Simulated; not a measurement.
# Collinear magnetic orders of BaV3O8, part 2 of 3

Wanted: the moments of BaV3O8 and the energy of each order that was tried.

Plane-wave spin-polarised DFT; first run at PBEsol with U = 3.2 eV on V d; each input names its own settings.

So far. Step 2 (Order 1, typed as ferro ++++++): The run ends ferromagnetic, with moments up to 0.683 μB; some typed moments fell under 0.15 μB.

## (3) Run 2 (antiferro +−+−−+)

Level of this step: PBEsol with U = 3.2 eV on V d; plane-wave spin-polarised DFT, collinear, default PAW files, self-consistent single point.

Opposed moments come next; the k mesh has the same density, so that energies compare.

The shells start from the occupation matrices of the lowest run so far, in the hope that the orders share one orbital state.

input.yaml reads:

```yaml
crystal:
  lattice:
    - [7.4434163577, 0.0, 0.0]
    - [0.0, 5.54297361, 0.0]
    - [-2.4273227004, 0.0, 7.8800322176]
  atoms:
    - { symbol: Ba, position: [0.28483723, 0.25, 0.59680622] }
    - { symbol: Ba, position: [0.71516277, 0.75, 0.40319378] }
    - { symbol: V, position: [0.57157444, 0.75, 0.86404328], spin: 2.0 }
    - { symbol: V, position: [0.91575386, 0.25, 0.18115047], spin: -2.0 }
    - { symbol: V, position: [0.79418466, 0.25, 0.71919384], spin: 2.0 }
    - { symbol: V, position: [0.08424614, 0.75, 0.81884953], spin: -2.0 }
    - { symbol: V, position: [0.20581534, 0.75, 0.28080616], spin: -2.0 }
    - { symbol: V, position: [0.42842556, 0.25, 0.13595672], spin: 2.0 }
    - { symbol: O, position: [0.97548497, 0.50214424, 0.70033405] }
    - { symbol: O, position: [0.97548497, 0.99785576, 0.70033405] }
    - { symbol: O, position: [0.36605519, 0.99667292, 0.22678347] }
    - { symbol: O, position: [0.93225199, 0.25, 0.98574424] }
    - { symbol: O, position: [0.67075909, 0.75, 0.06996815] }
    - { symbol: O, position: [0.02451503, 0.00214424, 0.29966595] }
    - { symbol: O, position: [0.67317267, 0.25, 0.51461998] }
    - { symbol: O, position: [0.31901162, 0.75, 0.81341317] }
    - { symbol: O, position: [0.36605519, 0.50332708, 0.22678347] }
    - { symbol: O, position: [0.02451503, 0.49785576, 0.29966595] }
    - { symbol: O, position: [0.32682733, 0.75, 0.48538002] }
    - { symbol: O, position: [0.06774801, 0.75, 0.01425576] }
    - { symbol: O, position: [0.63394481, 0.49667292, 0.77321652] }
    - { symbol: O, position: [0.32924091, 0.25, 0.93003184] }
    - { symbol: O, position: [0.63394481, 0.00332708, 0.77321652] }
    - { symbol: O, position: [0.68098838, 0.25, 0.18658683] }
magnetization:
  spin_polarized: true
kpoints:
  mp_grid: { grid: [4, 4, 4] }
hamiltonian:
  xc: pbesol
  hubbard:
    occupation_matrices:
      a2_more:
        matrix:
          - [0.3743, -0.0041, 0.0, 0.0152, 0.0]
          - [-0.0041, 0.3358, 0.0, 0.0056, 0.0]
          - [0.0, 0.0, 0.3408, 0.0, 0.0163]
          - [0.0152, 0.0056, 0.0, 0.3089, 0.0]
          - [0.0, 0.0, 0.0163, 0.0, 0.3228]
      a2_less:
        matrix:
          - [0.3695, -0.0065, 0.0, 0.013, 0.0]
          - [-0.0065, 0.3147, 0.0, -0.0133, 0.0]
          - [0.0, 0.0, 0.3368, 0.0, 0.0172]
          - [0.013, -0.0133, 0.0, 0.2862, 0.0]
          - [0.0, 0.0, 0.0172, 0.0, 0.2932]
      a3_more:
        matrix:
          - [0.3571, 0.0188, 0.0, 0.0037, 0.0]
          - [0.0188, 0.3379, 0.0, 0.0088, 0.0]
          - [0.0, 0.0, 0.3402, 0.0, -0.0148]
          - [0.0037, 0.0088, 0.0, 0.3123, 0.0]
          - [0.0, 0.0, -0.0148, 0.0, 0.3224]
      a3_less:
        matrix:
          - [0.3512, 0.0232, 0.0, 0.0005, 0.0]
          - [0.0232, 0.314, 0.0, 0.019, 0.0]
          - [0.0, 0.0, 0.3361, 0.0, -0.0114]
          - [0.0005, 0.019, 0.0, 0.3034, 0.0]
          - [0.0, 0.0, -0.0114, 0.0, 0.2845]
      a4_more:
        matrix:
          - [0.3577, -0.0323, 0.0, 0.0316, 0.0]
          - [-0.0323, 0.321, 0.0, 0.1431, 0.0]
          - [0.0, 0.0, 0.2603, 0.0, -0.0003]
          - [0.0316, 0.1431, 0.0, 0.9162, 0.0]
          - [0.0, 0.0, -0.0003, 0.0, 0.2704]
      a4_less:
        matrix:
          - [0.3151, -0.0437, 0.0, 0.0031, 0.0]
          - [-0.0437, 0.2263, 0.0, -0.0306, 0.0]
          - [0.0, 0.0, 0.2098, 0.0, 0.0066]
          - [0.0031, -0.0306, 0.0, 0.1039, 0.0]
          - [0.0, 0.0, 0.0066, 0.0, 0.2463]
      a5_more:
        matrix:
          - [0.3571, 0.0188, 0.0, 0.0037, 0.0]
          - [0.0188, 0.3379, 0.0, 0.0088, 0.0]
          - [0.0, 0.0, 0.3402, 0.0, -0.0148]
          - [0.0037, 0.0088, 0.0, 0.3123, 0.0]
          - [0.0, 0.0, -0.0148, 0.0, 0.3224]
      a5_less:
        matrix:
          - [0.3512, 0.0232, 0.0, 0.0005, 0.0]
          - [0.0232, 0.314, 0.0, 0.019, 0.0]
          - [0.0, 0.0, 0.3361, 0.0, -0.0114]
          - [0.0005, 0.019, 0.0, 0.3034, 0.0]
          - [0.0, 0.0, -0.0114, 0.0, 0.2845]
      a6_more:
        matrix:
          - [0.3577, -0.0323, 0.0, 0.0316, 0.0]
          - [-0.0323, 0.321, 0.0, 0.1431, 0.0]
          - [0.0, 0.0, 0.2603, 0.0, -0.0003]
          - [0.0316, 0.1431, 0.0, 0.9162, 0.0]
          - [0.0, 0.0, -0.0003, 0.0, 0.2704]
      a6_less:
        matrix:
          - [0.3151, -0.0437, 0.0, 0.0031, 0.0]
          - [-0.0437, 0.2263, 0.0, -0.0306, 0.0]
          - [0.0, 0.0, 0.2098, 0.0, 0.0066]
          - [0.0031, -0.0306, 0.0, 0.1039, 0.0]
          - [0.0, 0.0, 0.0066, 0.0, 0.2463]
      a7_more:
        matrix:
          - [0.3743, -0.0041, 0.0, 0.0152, 0.0]
          - [-0.0041, 0.3358, 0.0, 0.0056, 0.0]
          - [0.0, 0.0, 0.3408, 0.0, 0.0163]
          - [0.0152, 0.0056, 0.0, 0.3089, 0.0]
          - [0.0, 0.0, 0.0163, 0.0, 0.3228]
      a7_less:
        matrix:
          - [0.3695, -0.0065, 0.0, 0.013, 0.0]
          - [-0.0065, 0.3147, 0.0, -0.0133, 0.0]
          - [0.0, 0.0, 0.3368, 0.0, 0.0172]
          - [0.013, -0.0133, 0.0, 0.2862, 0.0]
          - [0.0, 0.0, 0.0172, 0.0, 0.2932]
    sites:
      - { site: 2, l: d, u_eff: 3.2, starting_ns: [{ spin: up, occupation_matrix: a2_more }, { spin: down, occupation_matrix: a2_less }] }
      - { site: 3, l: d, u_eff: 3.2, starting_ns: [{ spin: up, occupation_matrix: a3_less }, { spin: down, occupation_matrix: a3_more }] }
      - { site: 4, l: d, u_eff: 3.2, starting_ns: [{ spin: up, occupation_matrix: a4_more }, { spin: down, occupation_matrix: a4_less }] }
      - { site: 5, l: d, u_eff: 3.2, starting_ns: [{ spin: up, occupation_matrix: a5_less }, { spin: down, occupation_matrix: a5_more }] }
      - { site: 6, l: d, u_eff: 3.2, starting_ns: [{ spin: up, occupation_matrix: a6_less }, { spin: down, occupation_matrix: a6_more }] }
      - { site: 7, l: d, u_eff: 3.2, starting_ns: [{ spin: up, occupation_matrix: a7_more }, { spin: down, occupation_matrix: a7_less }] }
scf:
  occupations: { method: fermi_dirac, width: 0.05 }
  lower_state_search: "off"
checkpoint:
  write: ground.run
  compress: false
  write_wavefunctions: false
  write_every: 100000
```

The run is started by

```sh
$ dft run input.yaml --threads 32 --pin off --max-ram 143360MiB --backend cuda --events-out ev --progress --plain --runs-dir out
```

Numbers of over 12 decimals in the logs are rounded to 6 here.

Log:

```text
[...]
Crystal: 24 atoms, lattice volume = 325.120 Å³
Basis set: ecut = 420 eV, 6387 PW (Γ)
Bands: 127, of which v1, the nominal top of the filled ones, is band 97 counted from 1 (96 counted from 0)
Symmetry: 2 space group operations
[...]
k-points: 30 of 64 (time reversal used)
[...]
Starting moments: Σ|m| = 12 μB on 6 of 24 sites
Starting magnetic order: compensated ferrimagnet; no operation exchanges its spin sublattices
[...]
SCF iter   1: F=—  HF=-38012.773945 eV  |F-HF|=—  |Δ(HF+E_count)|=         —  Δρ=6.76e-2 (↑6.76e-2 ↓6.60e-2)  dr2=1.88e1  dr2_m=1.06e1  M=-0.000 μB ∫|m|=5.753 μB  β_m=0.30  ethr=3.10e-3  ⟨swp⟩=5.4  Hψ=28602  notcnv=0  defer=376
[...]
SCF iter   2: F=—  HF=-38012.157157 eV  |F-HF|=—  |Δ(HF+E_count)|=   6.17e-1  Δρ=5.16e-2 (↑4.78e-2 ↓5.16e-2)  dr2=7.21e0  dr2_m=6.14e0  M=-0.000 μB ∫|m|=5.020 μB  β_m=0.30  ethr=3.10e-3  ⟨swp⟩=2.2  Hψ=10299  notcnv=0  defer=1380
[...]
SCF iter   8: F=—  HF=-38012.078046 eV  |F-HF|=—  |Δ(HF+E_count)|=   5.29e-2  Δρ=8.71e-3 (↑8.64e-3 ↓8.71e-3)  dr2=1.25e-3  dr2_m=2.24e-1  M=-0.000 μB ∫|m|=3.514 μB  β_m=0.30  ethr=2.03e-6  ⟨swp⟩=2.4  Hψ=13523  notcnv=0  defer=1200
[...]
SCF iter  13: F=—  HF=-38012.177307 eV  |F-HF|=—  |Δ(HF+E_count)|=   8.60e-4  Δρ=2.35e-4 (↑2.35e-4 ↓2.35e-4)  dr2=7.28e-4  dr2_m=9.41e-6  M=-0.000 μB ∫|m|=2.782 μB  β_m=0.60  ethr=2.09e-7  ⟨swp⟩=2.0  Hψ=13431  notcnv=0  defer=960
[...]
SCF iter  20: F=-38012.178516 eV  HF=-38012.178516 eV  |F-HF|=4.05e-8  |Δ(HF+E_count)|=  8.73e-11  Δρ=2.10e-6 (↑1.64e-6 ↓2.10e-6)  dr2=4.43e-8  dr2_m=2.08e-9  M=-0.000 μB ∫|m|=2.783 μB  ethr=3.88e-11  ⟨swp⟩=1.0  Hψ=19016  notcnv=0
SCF 1 converged in 20 iterations: F = -38012.178516 eV  dr2 = 4.43e-8
[...]
SCF converged after 20 iterations
Magnetization: -0.0000 μB (97.0000 up, 97.0000 down)
Absolute magnetization: 2.7845 μB (∫|ρ↑−ρ↓|, with the PAW one-centre terms)
[...]
Per-site moments (μB) at R_I (Å): [(0.000539218, 1.100979), (-0.000539227, 1.100979), (0.045488, 0.676548), (-0.046849, 0.681257), (0.683041, 0.685552), (0.046827, 0.681257), (-0.683049, 0.685552), (-0.045486, 0.676548), (-0.012953, 0.718274), (-0.012953, 0.718274), (0.011469, 0.708831), (0.00408591, 0.681257), (-0.00767421, 0.676548), (0.012959, 0.718274), (-0.082192, 0.685552), (0.002421 [...]
Free energy (F): -38012.178516 eV
[...]
Internal energy: -38012.178516 eV  (E = F + TS)
E sigma→0 (E₀):  -38012.178516 eV
Entropy (-TS):   -0.000000 eV (-0.000 meV/atom)
Fermi energy:    8.038479 eV
[...]
--- Specified on-site occupations, and those of the state reported ---
  electrons in the specified blocks: 19.5382 specified, 19.5385 found
  site 7 (l=d) ↓: largest change of an orbital's occupation 0.0408; electrons 1.6004 specified, 1.6813 found; spectral distance 0.0409
  site 7 (l=d) ↑: largest change of an orbital's occupation 0.0408; electrons 1.6826 specified, 1.6018 found; spectral distance 0.0409
[...]
and 4 further, of a largest change up to 0.0004
Occupation matrices written to <dir>
```

The job ended after 3.4 s (1 × NVIDIA GB200 with 32 threads of Arm Neoverse V2, shared host; peak memory 1.7 GiB).

Site moment by atom:

```tsv
atom	site moment (μB)
Ba1	0.001
Ba2	-0.001
V3	0.045
V4	-0.047
V5	0.683
V6	0.047
V7	-0.683
V8	-0.045
O9	-0.013
O10	-0.013
O11	0.011
O12	0.004
O13	-0.008
O14	0.013
O15	-0.082
O16	0.002
O17	0.011
O18	0.013
O19	0.082
O20	-0.004
O21	-0.011
O22	0.008
O23	-0.011
O24	-0.002
```

The run ends antiferromagnetic, with moments up to 0.683 μB; some typed moments fell under 0.15 μB.

## (4) Run 3 (antiferro ++−+−−)

A self-consistent run from these starting moments shows which magnetic state they lead to.

To compare like with like, the orbital state of the lowest run so far is carried over.

Changes to input.yaml since step 3:

```diff
@@ -9,7 +9,7 @@
     - { symbol: V, position: [0.57157444, 0.75, 0.86404328], spin: 2.0 }
-    - { symbol: V, position: [0.91575386, 0.25, 0.18115047], spin: -2.0 }
-    - { symbol: V, position: [0.79418466, 0.25, 0.71919384], spin: 2.0 }
-    - { symbol: V, position: [0.08424614, 0.75, 0.81884953], spin: -2.0 }
+    - { symbol: V, position: [0.91575386, 0.25, 0.18115047], spin: 2.0 }
+    - { symbol: V, position: [0.79418466, 0.25, 0.71919384], spin: -2.0 }
+    - { symbol: V, position: [0.08424614, 0.75, 0.81884953], spin: 2.0 }
     - { symbol: V, position: [0.20581534, 0.75, 0.28080616], spin: -2.0 }
-    - { symbol: V, position: [0.42842556, 0.25, 0.13595672], spin: 2.0 }
+    - { symbol: V, position: [0.42842556, 0.25, 0.13595672], spin: -2.0 }
     - { symbol: O, position: [0.97548497, 0.50214424, 0.70033405] }
@@ -124,7 +124,7 @@
       - { site: 2, l: d, u_eff: 3.2, starting_ns: [{ spin: up, occupation_matrix: a2_more }, { spin: down, occupation_matrix: a2_less }] }
-      - { site: 3, l: d, u_eff: 3.2, starting_ns: [{ spin: up, occupation_matrix: a3_less }, { spin: down, occupation_matrix: a3_more }] }
-      - { site: 4, l: d, u_eff: 3.2, starting_ns: [{ spin: up, occupation_matrix: a4_more }, { spin: down, occupation_matrix: a4_less }] }
-      - { site: 5, l: d, u_eff: 3.2, starting_ns: [{ spin: up, occupation_matrix: a5_less }, { spin: down, occupation_matrix: a5_more }] }
+      - { site: 3, l: d, u_eff: 3.2, starting_ns: [{ spin: up, occupation_matrix: a3_more }, { spin: down, occupation_matrix: a3_less }] }
+      - { site: 4, l: d, u_eff: 3.2, starting_ns: [{ spin: up, occupation_matrix: a4_less }, { spin: down, occupation_matrix: a4_more }] }
+      - { site: 5, l: d, u_eff: 3.2, starting_ns: [{ spin: up, occupation_matrix: a5_more }, { spin: down, occupation_matrix: a5_less }] }
       - { site: 6, l: d, u_eff: 3.2, starting_ns: [{ spin: up, occupation_matrix: a6_less }, { spin: down, occupation_matrix: a6_more }] }
-      - { site: 7, l: d, u_eff: 3.2, starting_ns: [{ spin: up, occupation_matrix: a7_more }, { spin: down, occupation_matrix: a7_less }] }
+      - { site: 7, l: d, u_eff: 3.2, starting_ns: [{ spin: up, occupation_matrix: a7_less }, { spin: down, occupation_matrix: a7_more }] }
 scf:
```

Log:

```text
[...]
Crystal: 24 atoms, lattice volume = 325.120 Å³
Basis set: ecut = 420 eV, 6387 PW (Γ)
Bands: 127, of which v1, the nominal top of the filled ones, is band 97 counted from 1 (96 counted from 0)
Symmetry: 2 space group operations
[...]
k-points: 30 of 64 (time reversal used)
[...]
Free energy (F): -38012.178718 eV
[...]
Internal energy: -38012.178718 eV  (E = F + TS)
E sigma→0 (E₀):  -38012.178718 eV
Entropy (-TS):   -0.000000 eV (-0.000 meV/atom)
Fermi energy:    8.022903 eV
[...]
--- Specified on-site occupations, and those of the state reported ---
  electrons in the specified blocks: 19.5382 specified, 19.5386 found
[...]
and 4 further, of a largest change up to 0.0001
Occupation matrices written to <dir>
[key lines of the parts left out:]
SCF converged after 20 iterations
Magnetization: -2.0000 μB (96.0000 up, 98.0000 down)
```

It took 3.3 s on 1 × NVIDIA GB200 with 32 threads; peak memory 1.7 GiB.

Site moment by atom:

```tsv
atom	site moment (μB)
Ba1	0.001
Ba2	0.001
V3	-0.047
V4	-0.049
V5	-0.683
V6	-0.049
V7	-0.683
V8	-0.047
O9	0.014
O10	0.014
O11	0.013
O12	0.014
O13	0.008
O14	0.014
O15	0.083
O16	0.000
O17	0.013
O18	0.014
O19	0.083
O20	0.014
O21	0.013
O22	0.008
O23	0.013
O24	0.000
```

The run ends ferromagnetic, with moments up to 0.683 μB; some typed moments fell under 0.15 μB.

## (5) Start 4: antiferro ++−−−+

To compare like with like, the orbital state of the lowest run so far is carried over.

Changes to input.yaml since step 4:

```diff
@@ -11,5 +11,5 @@
     - { symbol: V, position: [0.79418466, 0.25, 0.71919384], spin: -2.0 }
-    - { symbol: V, position: [0.08424614, 0.75, 0.81884953], spin: 2.0 }
+    - { symbol: V, position: [0.08424614, 0.75, 0.81884953], spin: -2.0 }
     - { symbol: V, position: [0.20581534, 0.75, 0.28080616], spin: -2.0 }
-    - { symbol: V, position: [0.42842556, 0.25, 0.13595672], spin: -2.0 }
+    - { symbol: V, position: [0.42842556, 0.25, 0.13595672], spin: 2.0 }
     - { symbol: O, position: [0.97548497, 0.50214424, 0.70033405] }
@@ -126,5 +126,5 @@
       - { site: 4, l: d, u_eff: 3.2, starting_ns: [{ spin: up, occupation_matrix: a4_less }, { spin: down, occupation_matrix: a4_more }] }
-      - { site: 5, l: d, u_eff: 3.2, starting_ns: [{ spin: up, occupation_matrix: a5_more }, { spin: down, occupation_matrix: a5_less }] }
+      - { site: 5, l: d, u_eff: 3.2, starting_ns: [{ spin: up, occupation_matrix: a5_less }, { spin: down, occupation_matrix: a5_more }] }
       - { site: 6, l: d, u_eff: 3.2, starting_ns: [{ spin: up, occupation_matrix: a6_less }, { spin: down, occupation_matrix: a6_more }] }
-      - { site: 7, l: d, u_eff: 3.2, starting_ns: [{ spin: up, occupation_matrix: a7_less }, { spin: down, occupation_matrix: a7_more }] }
+      - { site: 7, l: d, u_eff: 3.2, starting_ns: [{ spin: up, occupation_matrix: a7_more }, { spin: down, occupation_matrix: a7_less }] }
 scf:
```

Log:

```text
[...]
Crystal: 24 atoms, lattice volume = 325.120 Å³
Basis set: ecut = 420 eV, 6387 PW (Γ)
Bands: 127, of which v1, the nominal top of the filled ones, is band 97 counted from 1 (96 counted from 0)
Symmetry: 2 space group operations
[...]
k-points: 30 of 64 (time reversal used)
[...]
Free energy (F): -38012.178718 eV
[...]
Internal energy: -38012.178718 eV  (E = F + TS)
E sigma→0 (E₀):  -38012.178718 eV
Entropy (-TS):   -0.000000 eV (-0.000 meV/atom)
Fermi energy:    8.022905 eV
[...]
--- Specified on-site occupations, and those of the state reported ---
  electrons in the specified blocks: 19.5382 specified, 19.5386 found
[...]
and 4 further, of a largest change up to 0.0001
Occupation matrices written to <dir>
[key lines of the parts left out:]
SCF converged after 21 iterations
Magnetization: -2.0000 μB (96.0000 up, 98.0000 down)
```

Run time: 3.4 s. Hardware: 1 × NVIDIA GB200 with 32 threads; peak memory 1.7 GiB.

The run ends ferromagnetic, with moments up to 0.683 μB; some typed moments fell under 0.15 μB.

## (6) Run 5 (antiferro +++−−−)

The shells start from the occupation matrices of the lowest run so far, in the hope that the orders share one orbital state.

Changes to input.yaml since step 5:

```diff
@@ -10,6 +10,6 @@
     - { symbol: V, position: [0.91575386, 0.25, 0.18115047], spin: 2.0 }
-    - { symbol: V, position: [0.79418466, 0.25, 0.71919384], spin: -2.0 }
+    - { symbol: V, position: [0.79418466, 0.25, 0.71919384], spin: 2.0 }
     - { symbol: V, position: [0.08424614, 0.75, 0.81884953], spin: -2.0 }
     - { symbol: V, position: [0.20581534, 0.75, 0.28080616], spin: -2.0 }
-    - { symbol: V, position: [0.42842556, 0.25, 0.13595672], spin: 2.0 }
+    - { symbol: V, position: [0.42842556, 0.25, 0.13595672], spin: -2.0 }
     - { symbol: O, position: [0.97548497, 0.50214424, 0.70033405] }
@@ -54,3 +54,3 @@
         matrix:
-          - [0.3571, 0.0188, 0.0, 0.0037, 0.0]
+          - [0.357, 0.0188, 0.0, 0.0037, 0.0]
           - [0.0188, 0.3379, 0.0, 0.0088, 0.0]
@@ -68,6 +68,6 @@
         matrix:
-          - [0.3577, -0.0323, 0.0, 0.0316, 0.0]
-          - [-0.0323, 0.321, 0.0, 0.1431, 0.0]
+          - [0.3577, -0.0323, 0.0, 0.0317, 0.0]
+          - [-0.0323, 0.321, 0.0, 0.1432, 0.0]
           - [0.0, 0.0, 0.2603, 0.0, -0.0003]
-          - [0.0316, 0.1431, 0.0, 0.9162, 0.0]
+          - [0.0317, 0.1432, 0.0, 0.9162, 0.0]
           - [0.0, 0.0, -0.0003, 0.0, 0.2704]
@@ -96,6 +96,6 @@
         matrix:
-          - [0.3577, -0.0323, 0.0, 0.0316, 0.0]
-          - [-0.0323, 0.321, 0.0, 0.1431, 0.0]
+          - [0.3577, -0.0323, 0.0, 0.0317, 0.0]
+          - [-0.0323, 0.321, 0.0, 0.1432, 0.0]
           - [0.0, 0.0, 0.2603, 0.0, -0.0003]
-          - [0.0316, 0.1431, 0.0, 0.9162, 0.0]
+          - [0.0317, 0.1432, 0.0, 0.9162, 0.0]
           - [0.0, 0.0, -0.0003, 0.0, 0.2704]
@@ -125,6 +125,6 @@
       - { site: 3, l: d, u_eff: 3.2, starting_ns: [{ spin: up, occupation_matrix: a3_more }, { spin: down, occupation_matrix: a3_less }] }
-      - { site: 4, l: d, u_eff: 3.2, starting_ns: [{ spin: up, occupation_matrix: a4_less }, { spin: down, occupation_matrix: a4_more }] }
+      - { site: 4, l: d, u_eff: 3.2, starting_ns: [{ spin: up, occupation_matrix: a4_more }, { spin: down, occupation_matrix: a4_less }] }
       - { site: 5, l: d, u_eff: 3.2, starting_ns: [{ spin: up, occupation_matrix: a5_less }, { spin: down, occupation_matrix: a5_more }] }
       - { site: 6, l: d, u_eff: 3.2, starting_ns: [{ spin: up, occupation_matrix: a6_less }, { spin: down, occupation_matrix: a6_more }] }
-      - { site: 7, l: d, u_eff: 3.2, starting_ns: [{ spin: up, occupation_matrix: a7_more }, { spin: down, occupation_matrix: a7_less }] }
+      - { site: 7, l: d, u_eff: 3.2, starting_ns: [{ spin: up, occupation_matrix: a7_less }, { spin: down, occupation_matrix: a7_more }] }
 scf:
```

Log:

```text
[...]
Free energy (F): -38012.178516 eV
[...]
Internal energy: -38012.178516 eV  (E = F + TS)
E sigma→0 (E₀):  -38012.178516 eV
Entropy (-TS):   -0.000000 eV (-0.000 meV/atom)
Fermi energy:    8.038489 eV
[...]
--- Specified on-site occupations, and those of the state reported ---
  electrons in the specified blocks: 19.5381 specified, 19.5385 found
[...]
and 4 further, of a largest change up to 0.0002
Occupation matrices written to <dir>
[key lines of the parts left out:]
SCF converged after 20 iterations
Magnetization: 0.0000 μB (97.0000 up, 97.0000 down)
```

Run time: 3.6 s. Hardware: 1 × NVIDIA GB200 with 32 threads; peak memory 1.7 GiB; 10 s of CPU time.

The run ends antiferromagnetic, with moments up to 0.683 μB; some typed moments fell under 0.15 μB.

(Part 2 of 3 ends here.)

[Logs and program files are shortened in this print: banners, set-up blocks, solver, clock and traceback lines can be left out without a mark of their own.]

[Logs are printed without paths, hosts, clocks, repeated set-up lines and the standing remarks that a program may print on its own settings, such as how far it seeks lower states.]

[Hosts, paths, dates, database ids (printed as entryN), source tags and the programs' standing remarks are cut or masked in the printed files.]

[Where a cell is said to come from a database of computed structures, the database is the Materials Project.]
